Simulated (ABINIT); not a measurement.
# Beyond one shot: K2S (Fm-3m), part 2 of 3

How far does self-consistency move the gap of K2S (Fm-3m)?

ABINIT 10.8.3; PBE and many-body steps on it, plane waves. Known limits of the many-body steps: not at the basis limit; coarse k mesh.

So far. Step 5 (evGW0, cycle 1): Against G0W0 in ABINIT (2×2×2 mesh, 78 bands, screening to 106.1 eV, Godby-Needs plasmon pole), the gap moves by +0.315 eV. This first cycle still uses the starting levels; it takes the full correction, at all points of the mesh, and its linearised value is 3.720 eV. Step 6 (evGW0, cycle 2): Against the cycle before, the gap moves by −0.107 eV.

### Step 7. evGW0, cycle 3

Level of this step: evGW0 on PBE, plane waves, norm-conserving pseudopotentials (ABINIT).

The input, run.abi:

```
acell 3*1.0 Angstrom
rprim 
  -0.000000000000 3.695500000000 3.695500000000
  3.695500000000 -0.000000000000 3.695500000000
  3.695500000000 3.695500000000 -0.000000000000
ntypat 2
znucl 19 16
natom 3
typat 1 1 2
xred 
  0.250000000000 0.250000000000 0.250000000000
  0.750000000000 0.750000000000 0.750000000000
  0.000000000000 0.000000000000 0.000000000000
pp_dirpath "pseudos"
pseudos "K.upf, S.upf"
ecut 33
ngkpt 2 2 2
nshiftk 1
shiftk 0 0 0
kptopt 1
chksymbreak 0
istwfk *1
occopt 1
irdwfk 1
optdriver 4
nband 78
gwcalctyp 10
ecutsigx 33
symsigma 1
nkptgw 3
kptgw 
  0.0000000000 0.0000000000 0.0000000000
  0.5000000000 0.0000000000 0.0000000000
  0.5000000000 0.5000000000 0.0000000000
bdgw 
  10 18
  10 18
  10 18
ecuteps 3.9
irdscr 1
ppmodel 1
irdqps 1
indata_prefix "in"
outdata_prefix "out"
tmpdata_prefix "tmp"
```

The run is started by

```bash
$ OMP_NUM_THREADS=1 mpirun -n 4 abinit run.abi > log
```

Log:

```text
.Version 10.8.3 of ABINIT. v10.8.2 released Aug 2026.

 Symmetries : space group Fm -3 m (#225); Bravais cF (face-center cubic)
[... echo of the input left out ...]
== DATASET  1 ==================================================================
-   mpi_nproc: 4, omp_nthreads: 1 (-1 if OMP is not activated)

--- !DatasetInfo
iteration_state: {dtset: 1, }
dimensions: {natom: 3, nkpt: 3, mband: 78, nsppol: 1, nspinor: 1, nspden: 1, mpw: 6218, }
cutoff_energies: {ecut:  33.0, pawecutdg:  -1.0, }
[...]
Convergence of QP corrections
 >>>>> For spin  1 <<<<<
.  kptgw no:  1; Maximum DeltaE = (   0.000   0.000) for band index:  7
.  kptgw no:  2; Maximum DeltaE = (   0.012   0.000) for band index:  8
.  kptgw no:  3; Maximum DeltaE = (   0.006   0.000) for band index:  6

== END DATASET(S) ==============================================================
================================================================================

 -outvars: echo values of variables after computation  --------
           etotal      0.0000000000E+00
            nband          78
             nkpt           3
          spgroup         225
 [... the other variables as echoed above ...]

 Calculation completed.
```

Run time: 12 s. Hardware: 4 MPI ranks of Arm Neoverse V1, shared host; peak memory 0.93 GiB.

Numbers from this step:

```yaml
quasiparticle_gap_on_the_points_computed: 3.935 eV
gap_of_the_density_functional_on_the_mesh: 2.395 eV
k_of_the_valence_top: 0.5, 0.5, 0
k_of_the_conduction_bottom: 0, 0, 0
least_direct_quasiparticle_gap_on_the_computed_points: 4.124 eV
```

Against the cycle before, the gap moves by +0.007 eV.

### Step 8. Screening, 2×2×2 mesh, 78 bands, screening to 106.1 eV

This step: RPA screening on PBE, plane waves, norm-conserving pseudopotentials.

Changes to run.abi since step 7:

```diff
@@ -24,20 +24,13 @@
 irdwfk 1
-optdriver 4
+optdriver 3
 nband 78
+ecuteps 3.9
+inclvkb 2
+awtr 1
+symchi 1
 gwcalctyp 10
-ecutsigx 33
-symsigma 1
-nkptgw 3
-kptgw 
-  0.0000000000 0.0000000000 0.0000000000
-  0.5000000000 0.0000000000 0.0000000000
-  0.5000000000 0.5000000000 0.0000000000
-bdgw 
-  10 18
-  10 18
-  10 18
-ecuteps 3.9
-irdscr 1
-ppmodel 1
-irdqps 1
+mbpt_sciss 1.563 eV
+nqptdm 1
+qptdm 
+  0 0 0
 indata_prefix "in"
```

Log:

```text
.Version 10.8.3 of ABINIT. v10.8.2 released Aug 2026.

 Symmetries : space group Fm -3 m (#225); Bravais cF (face-center cubic)
[... echo of the input left out ...]
== DATASET  1 ==================================================================
-   mpi_nproc: 4, omp_nthreads: 1 (-1 if OMP is not activated)

--- !DatasetInfo
iteration_state: {dtset: 1, }
dimensions: {natom: 3, nkpt: 3, mband: 78, nsppol: 1, nspinor: 1, nspden: 1, mpw: 6218, }
cutoff_energies: {ecut:  33.0, pawecutdg:  -1.0, }
electrons: {nelect:   2.40000000E+01, charge:   0.00000000E+00, occopt:   1.00000000E+00, tsmear:   1.00000000E-02, }

 SCREENING: Calculation of the susceptibility and dielectric matrices

 Based on a program developped by R.W. Godby, V. Olevano, G. Onida, and L. Reining.
 Incorporated in ABINIT by V. Olevano, G.-M. Rignanese, and M. Torrent.
.Using double precision arithmetic ; gwpc =  8

[... cell and pseudopotentials left out ...]
--------------------------------------------------------------------------------

 ==== K-mesh for the wavefunctions ====
 Number of points in the irreducible wedge :     3
[... list of points left out ...]
 Together with 48 symmetry operations and time-reversal symmetry
 yields     8 points in the full Brillouin Zone.

 ==== Q-mesh for the screening function ====
 Number of points in the irreducible wedge :     3
[... list of points left out ...]
 Together with 48 symmetry operations and time-reversal symmetry
 yields     8 points in the full Brillouin Zone.

 setmesh: FFT mesh size selected  =    36x   36x   36
          total number of points  =        46656

 vcoul_init : cutoff-mode = AUXILIARY_FUNCTION
 q-points for optical limit:   1
     1)      0.000010    0.000020    0.000030

 Dielectric matrix will be calculated only for some
 selected q points provided by the user through the input variables
 nqptdm and qptdm

- screening: taking advantage of time-reversal symmetry
- Maximum band index for partially occupied states nbvw = 12
- Remaining bands to be divided among processors   nbcw = 66
- Number of bands treated by each node ~16

 rdqps: reading QP wavefunctions of the previous step
        looking for file in_QPS
 file not found, 1st iteration initialized with KS eigenelements

 screening : performing a first self-consistency
 update of the energies in W by a scissor operator
 applying a scissor operator of [eV] :   1.563

 Number of electrons calculated from density =   24.0000; Expected =   24.0000
 average of density, n =  0.035234
 r_s =    1.8923
 omega_plasma =   18.1067 [eV]

 calculating chi0 at frequencies [eV] :
  1    0.000000E+00    0.000000E+00
  2    0.000000E+00    1.810665E+01

--------------------------------------------------------------------------------
  q-point number  1        q = ( 0.000000, 0.000000, 0.000000) [r.l.u.]
--------------------------------------------------------------------------------
[... chi0 elements left out ...]
 For q-point:  0.000010 0.000020 0.000030
  dielectric constant =   2.9399
  dielectric constant without local fields =   3.4910

  Average fulfillment of the sum rule on Im[epsilon] for q-point    1 :     61.42  [%]
[... wings left out ...]
== END DATASET(S) ==============================================================
================================================================================

 -outvars: echo values of variables after computation  --------
           etotal      0.0000000000E+00
            nband          78
             nkpt           3
          spgroup         225
 [... the other variables as echoed above ...]

 Calculation completed.
```

The job ended after 5 s (4 MPI ranks; peak memory 0.54 GiB; 19 s of CPU time).

Numbers from this step:

```
ε∞ with local fields, on this mesh, along the program's q direction : 2.940
the same without local fields                                       : 3.491
plasma frequency                                                    : 18.11 eV
plane waves in the screening matrix                                 : 259
```

This screening uses the functional's bands under a rigid shift, the mean opening of the cycle before.

### Step 9. Screening, 2×2×2 mesh, 78 bands, screening to 106.1 eV

This step: RPA screening on PBE from quasiparticle energies, plane waves, norm-conserving pseudopotentials.

Changes to run.abi since step 8:

```diff
@@ -30,7 +30,8 @@
 symchi 1
+irdqps 1
 gwcalctyp 10
-mbpt_sciss 1.563 eV
-nqptdm 1
+nqptdm 2
 qptdm 
-  0 0 0
+  0.5000000000 0.0000000000 0.0000000000
+  0.5000000000 0.5000000000 0.0000000000
 indata_prefix "in"
```

The input, mrgscr.stdin:

```
2
merged
q0_SCR
out_SCR
1
```

The run is started by

```bash
$ OMP_NUM_THREADS=1 mpirun -n 4 abinit run.abi > log; mrgscr < mrgscr.stdin
```

Log:

```text
.Version 10.8.3 of ABINIT. v10.8.2 released Aug 2026.

 Symmetries : space group Fm -3 m (#225); Bravais cF (face-center cubic)
[... echo of the input left out ...]
== DATASET  1 ==================================================================
-   mpi_nproc: 4, omp_nthreads: 1 (-1 if OMP is not activated)

--- !DatasetInfo
iteration_state: {dtset: 1, }
dimensions: {natom: 3, nkpt: 3, mband: 78, nsppol: 1, nspinor: 1, nspden: 1, mpw: 6218, }
cutoff_energies: {ecut:  33.0, pawecutdg:  -1.0, }
[...]
q-point number  2        q = ( 0.500000, 0.500000, 0.000000) [r.l.u.]
--------------------------------------------------------------------------------
[... chi0 elements left out ...]
  Average fulfillment of the sum rule on Im[epsilon] for q-point    3 :     66.53  [%]

== END DATASET(S) ==============================================================
================================================================================

 -outvars: echo values of variables after computation  --------
           etotal      0.0000000000E+00
            nband          78
             nkpt           3
          spgroup         225
 [... the other variables as echoed above ...]

 Calculation completed.
```

The job ended after 4.2 s (4 MPI ranks; peak memory 0.59 GiB; 16 s of CPU time).

This step gave:

```
plasma frequency                    : 18.11 eV
plane waves in the screening matrix : 259
```

This screening reads the quasiparticle levels of the cycle before.

### Step 10. evGW, cycle 1

This step: evGW on PBE, plane waves, norm-conserving pseudopotentials.

Changes to run.abi since step 9:

```diff
@@ -24,14 +24,20 @@
 irdwfk 1
-optdriver 3
+optdriver 4
 nband 78
-ecuteps 3.9
-inclvkb 2
-awtr 1
-symchi 1
-irdqps 1
 gwcalctyp 10
-nqptdm 2
-qptdm 
+ecutsigx 33
+symsigma 1
+nkptgw 3
+kptgw 
+  0.0000000000 0.0000000000 0.0000000000
   0.5000000000 0.0000000000 0.0000000000
   0.5000000000 0.5000000000 0.0000000000
+bdgw 
+  10 18
+  10 18
+  10 18
+ecuteps 3.9
+irdscr 1
+ppmodel 1
+irdqps 1
 indata_prefix "in"
```

The run is started by

```bash
$ OMP_NUM_THREADS=1 mpirun -n 4 abinit run.abi > log
```

Log:

```text
.Version 10.8.3 of ABINIT. v10.8.2 released Aug 2026.

 Symmetries : space group Fm -3 m (#225); Bravais cF (face-center cubic)
[... echo of the input left out ...]
== DATASET  1 ==================================================================
-   mpi_nproc: 4, omp_nthreads: 1 (-1 if OMP is not activated)

--- !DatasetInfo
iteration_state: {dtset: 1, }
dimensions: {natom: 3, nkpt: 3, mband: 78, nsppol: 1, nspinor: 1, nspden: 1, mpw: 6218, }
cutoff_energies: {ecut:  33.0, pawecutdg:  -1.0, }
[...]
Convergence of QP corrections
 >>>>> For spin  1 <<<<<
.  kptgw no:  1; Maximum DeltaE = (   0.000   0.000) for band index:  7
.  kptgw no:  2; Maximum DeltaE = (   0.186   0.000) for band index:  8
.  kptgw no:  3; Maximum DeltaE = (   0.170  -0.000) for band index:  7

== END DATASET(S) ==============================================================
================================================================================

 -outvars: echo values of variables after computation  --------
           etotal      0.0000000000E+00
            nband          78
             nkpt           3
          spgroup         225
 [... the other variables as echoed above ...]

 Calculation completed.
```

The job ended after 12 s (4 MPI ranks; peak memory 0.93 GiB; 47 s of CPU time).

Numbers from this step:

| Property | Result |
| --- | --- |
| quasiparticle gap on the points computed | 4.305 eV |
| gap of the density functional on the mesh | 2.395 eV |
| k of the valence top | 0.5, 0.5, 0 |
| k of the conduction bottom | 0, 0, 0 |
| least direct quasiparticle gap on the computed points | 4.493 eV |

Against G0W0 in ABINIT (2×2×2 mesh, 78 bands, screening to 106.1 eV, Godby-Needs plasmon pole), the gap moves by +0.585 eV.

### Step 11. Screening, 2×2×2 mesh, 78 bands, screening to 106.1 eV

This step: RPA screening on PBE, plane waves, norm-conserving pseudopotentials.

Changes to run.abi since step 10:

```diff
@@ -24,20 +24,13 @@
 irdwfk 1
-optdriver 4
+optdriver 3
 nband 78
+ecuteps 3.9
+inclvkb 2
+awtr 1
+symchi 1
 gwcalctyp 10
-ecutsigx 33
-symsigma 1
-nkptgw 3
-kptgw 
-  0.0000000000 0.0000000000 0.0000000000
-  0.5000000000 0.0000000000 0.0000000000
-  0.5000000000 0.5000000000 0.0000000000
-bdgw 
-  10 18
-  10 18
-  10 18
-ecuteps 3.9
-irdscr 1
-ppmodel 1
-irdqps 1
+mbpt_sciss 1.950 eV
+nqptdm 1
+qptdm 
+  0 0 0
 indata_prefix "in"
```

Log:

```text
.Version 10.8.3 of ABINIT. v10.8.2 released Aug 2026.

 Symmetries : space group Fm -3 m (#225); Bravais cF (face-center cubic)
[... echo of the input left out ...]
== DATASET  1 ==================================================================
-   mpi_nproc: 4, omp_nthreads: 1 (-1 if OMP is not activated)

--- !DatasetInfo
iteration_state: {dtset: 1, }
dimensions: {natom: 3, nkpt: 3, mband: 78, nsppol: 1, nspinor: 1, nspden: 1, mpw: 6218, }
cutoff_energies: {ecut:  33.0, pawecutdg:  -1.0, }
[...]
[... chi0 elements left out ...]
 For q-point:  0.000010 0.000020 0.000030
  dielectric constant =   2.8450
  dielectric constant without local fields =   3.3593

  Average fulfillment of the sum rule on Im[epsilon] for q-point    1 :     62.40  [%]
[... wings left out ...]
== END DATASET(S) ==============================================================
================================================================================

 -outvars: echo values of variables after computation  --------
           etotal      0.0000000000E+00
            nband          78
             nkpt           3
          spgroup         225
 [... the other variables as echoed above ...]

 Calculation completed.
```

Elapsed: 5 s, on 4 MPI ranks; peak memory 0.54 GiB; 19 s of CPU time.

Numbers from this step:

```yaml
eps_infinity_with_local_fields_on_this_mesh_along_the_program_s_q_direction: 2.845
the_same_without_local_fields: 3.359
plasma_frequency: 18.11 eV
plane_waves_in_the_screening_matrix: 259
```

This screening uses the functional's bands under a rigid shift, the mean opening of the cycle before.

### Step 12. Screening, 2×2×2 mesh, 78 bands, screening to 106.1 eV

This step: RPA screening on PBE from quasiparticle energies, plane waves, norm-conserving pseudopotentials.

Changes to run.abi since step 11:

```diff
@@ -30,7 +30,8 @@
 symchi 1
+irdqps 1
 gwcalctyp 10
-mbpt_sciss 1.950 eV
-nqptdm 1
+nqptdm 2
 qptdm 
-  0 0 0
+  0.5000000000 0.0000000000 0.0000000000
+  0.5000000000 0.5000000000 0.0000000000
 indata_prefix "in"
```

mrgscr.stdin is that of step 9.

The run is started by

```bash
$ OMP_NUM_THREADS=1 mpirun -n 4 abinit run.abi > log; mrgscr < mrgscr.stdin
```

Log:

```text
.Version 10.8.3 of ABINIT. v10.8.2 released Aug 2026.

 Symmetries : space group Fm -3 m (#225); Bravais cF (face-center cubic)
[... echo of the input left out ...]
== DATASET  1 ==================================================================
-   mpi_nproc: 4, omp_nthreads: 1 (-1 if OMP is not activated)

--- !DatasetInfo
iteration_state: {dtset: 1, }
dimensions: {natom: 3, nkpt: 3, mband: 78, nsppol: 1, nspinor: 1, nspden: 1, mpw: 6218, }
cutoff_energies: {ecut:  33.0, pawecutdg:  -1.0, }
[...]
q-point number  2        q = ( 0.500000, 0.500000, 0.000000) [r.l.u.]
--------------------------------------------------------------------------------
[... chi0 elements left out ...]
  Average fulfillment of the sum rule on Im[epsilon] for q-point    3 :     67.00  [%]

== END DATASET(S) ==============================================================
================================================================================

 -outvars: echo values of variables after computation  --------
           etotal      0.0000000000E+00
            nband          78
             nkpt           3
          spgroup         225
 [... the other variables as echoed above ...]

 Calculation completed.
```

The job ended after 4.2 s (4 MPI ranks; peak memory 0.59 GiB).

This step gave:

```yaml
plasma_frequency: 18.11 eV
plane_waves_in_the_screening_matrix: 259
```

This screening reads the quasiparticle levels of the cycle before.

### Step 13. evGW, cycle 2

This step: evGW on PBE, plane waves, norm-conserving pseudopotentials.

Changes to run.abi since step 12:

```diff
@@ -24,14 +24,20 @@
 irdwfk 1
-optdriver 3
+optdriver 4
 nband 78
-ecuteps 3.9
-inclvkb 2
-awtr 1
-symchi 1
-irdqps 1
 gwcalctyp 10
-nqptdm 2
-qptdm 
+ecutsigx 33
+symsigma 1
+nkptgw 3
+kptgw 
+  0.0000000000 0.0000000000 0.0000000000
   0.5000000000 0.0000000000 0.0000000000
   0.5000000000 0.5000000000 0.0000000000
+bdgw 
+  10 18
+  10 18
+  10 18
+ecuteps 3.9
+irdscr 1
+ppmodel 1
+irdqps 1
 indata_prefix "in"
```

The run is started by

```bash
$ OMP_NUM_THREADS=1 mpirun -n 4 abinit run.abi > log
```

Log:

```text
.Version 10.8.3 of ABINIT. v10.8.2 released Aug 2026.

 Symmetries : space group Fm -3 m (#225); Bravais cF (face-center cubic)
[... echo of the input left out ...]
== DATASET  1 ==================================================================
-   mpi_nproc: 4, omp_nthreads: 1 (-1 if OMP is not activated)

--- !DatasetInfo
iteration_state: {dtset: 1, }
dimensions: {natom: 3, nkpt: 3, mband: 78, nsppol: 1, nspinor: 1, nspden: 1, mpw: 6218, }
cutoff_energies: {ecut:  33.0, pawecutdg:  -1.0, }
[...]
Convergence of QP corrections
 >>>>> For spin  1 <<<<<
.  kptgw no:  1; Maximum DeltaE = (   0.000   0.000) for band index:  7
.  kptgw no:  2; Maximum DeltaE = (   0.020  -0.000) for band index:  6
.  kptgw no:  3; Maximum DeltaE = (   0.011  -0.000) for band index:  8

== END DATASET(S) ==============================================================
================================================================================

 -outvars: echo values of variables after computation  --------
           etotal      0.0000000000E+00
            nband          78
             nkpt           3
          spgroup         225
 [... the other variables as echoed above ...]

 Calculation completed.
```

The job ended after 12 s (4 MPI ranks; peak memory 0.93 GiB).

This step gave:

* quasiparticle gap on the points computed: 4.352 eV
* gap of the density functional on the mesh: 2.395 eV
* k of the valence top: 0.5, 0.5, 0
* k of the conduction bottom: 0, 0, 0
* least direct quasiparticle gap on the computed points: 4.540 eV

Against the cycle before, the gap moves by +0.047 eV.

### Step 14. Screening, 2×2×2 mesh, 78 bands, screening to 106.1 eV

This step: RPA screening on PBE, plane waves, norm-conserving pseudopotentials.

Changes to run.abi since step 13:

```diff
@@ -24,20 +24,13 @@
 irdwfk 1
-optdriver 4
+optdriver 3
 nband 78
+ecuteps 3.9
+inclvkb 2
+awtr 1
+symchi 1
 gwcalctyp 10
-ecutsigx 33
-symsigma 1
-nkptgw 3
-kptgw 
-  0.0000000000 0.0000000000 0.0000000000
-  0.5000000000 0.0000000000 0.0000000000
-  0.5000000000 0.5000000000 0.0000000000
-bdgw 
-  10 18
-  10 18
-  10 18
-ecuteps 3.9
-irdscr 1
-ppmodel 1
-irdqps 1
+mbpt_sciss 1.999 eV
+nqptdm 1
+qptdm 
+  0 0 0
 indata_prefix "in"
```

Log:

```text
.Version 10.8.3 of ABINIT. v10.8.2 released Aug 2026.

 Symmetries : space group Fm -3 m (#225); Bravais cF (face-center cubic)
[... echo of the input left out ...]
== DATASET  1 ==================================================================
-   mpi_nproc: 4, omp_nthreads: 1 (-1 if OMP is not activated)

--- !DatasetInfo
iteration_state: {dtset: 1, }
dimensions: {natom: 3, nkpt: 3, mband: 78, nsppol: 1, nspinor: 1, nspden: 1, mpw: 6218, }
cutoff_energies: {ecut:  33.0, pawecutdg:  -1.0, }
[...]
[... chi0 elements left out ...]
 For q-point:  0.000010 0.000020 0.000030
  dielectric constant =   2.8338
  dielectric constant without local fields =   3.3438

  Average fulfillment of the sum rule on Im[epsilon] for q-point    1 :     62.52  [%]
[... wings left out ...]
== END DATASET(S) ==============================================================
================================================================================

 -outvars: echo values of variables after computation  --------
           etotal      0.0000000000E+00
            nband          78
             nkpt           3
          spgroup         225
 [... the other variables as echoed above ...]

 Calculation completed.
```

The job ended after 5 s (4 MPI ranks; peak memory 0.54 GiB).

Numbers from this step:

```
ε∞ with local fields, on this mesh, along the program's q direction : 2.834
the same without local fields                                       : 3.344
plasma frequency                                                    : 18.11 eV
plane waves in the screening matrix                                 : 259
```

This screening uses the functional's bands under a rigid shift, the mean opening of the cycle before.

(Continued in part 3 of 3.)

[Paths, hosts, dates, memory and timing lines, banners, echoed tables and standing remarks are left out of the program output.]

[Logs are printed without paths, hosts, clocks, repeated set-up lines and the standing remarks that a program may print on its own settings, such as how far it seeks lower states.]

[Runs of the session that timed out or met a known fault of the program may be left out.]

[Hosts, paths, dates, database ids (printed as entryN), source tags and the programs' standing remarks are cut or masked in the printed files.]

[G0W0 gaps are taken among the corrected bands and points alone; a level outside them can change the order at an edge.]

[Where the unnamed code stands beside ABINIT at settings called matched, ABINIT's density can come from a denser mesh and the files from another edition; pairs whose starting gaps differed by over 0.03 eV were left out, so agreement reads better than it is.]
